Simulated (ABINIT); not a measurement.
An input for ABINIT 10.8.3 (GeS (Pnma)):

```
acell 3*1.0 Angstrom
rprim 
  10.481000000000 0.000000000000 0.000000000000
  0.000000000000 3.646000000000 0.000000000000
  0.000000000000 0.000000000000 4.299000000000
ntypat 2
znucl 32 16
natom 8
typat 1 1 1 1 2 2 2 2
xred 
  0.122100000000 0.250000000000 0.127700000000
  0.377900000000 0.750000000000 0.627700000000
  0.622100000000 0.250000000000 0.372300000000
  0.877900000000 0.750000000000 0.872300000000
  0.849500000000 0.250000000000 0.502300000000
  0.650500000000 0.750000000000 0.002300000000
  0.349500000000 0.250000000000 0.997700000000
  0.150500000000 0.750000000000 0.497700000000
pp_dirpath "pseudos"
pseudos "Ge.upf, S.upf"
ecut 56
iscf -2
irdden 1
kptopt 0
nkpt 40
kpt 
  0.00000000 0.00000000 0.00000000
  0.16666667 0.00000000 0.00000000
  0.33333333 0.00000000 0.00000000
  0.50000000 0.00000000 0.00000000
  0.50000000 0.16666667 0.00000000
  0.50000000 0.33333333 0.00000000
  0.50000000 0.50000000 0.00000000
  0.33333333 0.50000000 0.00000000
  0.16666667 0.50000000 0.00000000
  0.00000000 0.50000000 0.00000000
  0.00000000 0.33333333 0.00000000
  0.00000000 0.16666667 0.00000000
  0.00000000 0.00000000 0.00000000
  0.00000000 0.00000000 0.16666667
  0.00000000 0.00000000 0.33333333
  0.00000000 0.00000000 0.50000000
  0.16666667 0.00000000 0.50000000
  0.33333333 0.00000000 0.50000000
  0.50000000 0.00000000 0.50000000
  0.50000000 0.16666667 0.50000000
  0.50000000 0.33333333 0.50000000
  0.50000000 0.50000000 0.50000000
  0.33333333 0.50000000 0.50000000
  0.16666667 0.50000000 0.50000000
  0.00000000 0.50000000 0.50000000
  0.00000000 0.33333333 0.50000000
  0.00000000 0.16666667 0.50000000
  0.00000000 0.00000000 0.50000000
  0.50000000 0.00000000 0.00000000
  0.50000000 0.00000000 0.16666667
  0.50000000 0.00000000 0.33333333
  0.50000000 0.00000000 0.50000000
  0.00000000 0.50000000 0.00000000
  0.00000000 0.50000000 0.16666667
  0.00000000 0.50000000 0.33333333
  0.00000000 0.50000000 0.50000000
  0.50000000 0.50000000 0.00000000
  0.50000000 0.50000000 0.16666667
  0.50000000 0.50000000 0.33333333
  0.50000000 0.50000000 0.50000000
istwfk *1
nband 63
nbdbuf 2
tolwfr 1e-08
nstep 40
prtwf 0
prtvol 0
indata_prefix "in"
outdata_prefix "out"
tmpdata_prefix "tmp"
```

```sh
OMP_NUM_THREADS=1 mpirun -n 8 abinit run.abi > log
```

How long will it take on 8 MPI ranks of Arm Neoverse V2, shared host, and how much memory?

It took 4.1 min; on shared hardware allow 2 min to 8.2 min. Peak host memory was 1.8 GiB.

[Paths, hosts, dates, memory and timing lines, banners, echoed tables and standing remarks are left out of the program output.]

[Logs are printed without paths, hosts, clocks, repeated set-up lines and the standing remarks that a program may print on its own settings, such as how far it seeks lower states.]

[Runs of the session that timed out or met a known fault of the program may be left out.]

[Hosts, paths, dates, database ids (printed as entryN), source tags and the programs' standing remarks are cut or masked in the printed files.]

[G0W0 gaps are taken among the corrected bands and points alone; a level outside them can change the order at an edge.]

[Where the unnamed code stands beside ABINIT at settings called matched, ABINIT's density can come from a denser mesh and the files from another edition; pairs whose starting gaps differed by over 0.03 eV were left out, so agreement reads better than it is.]
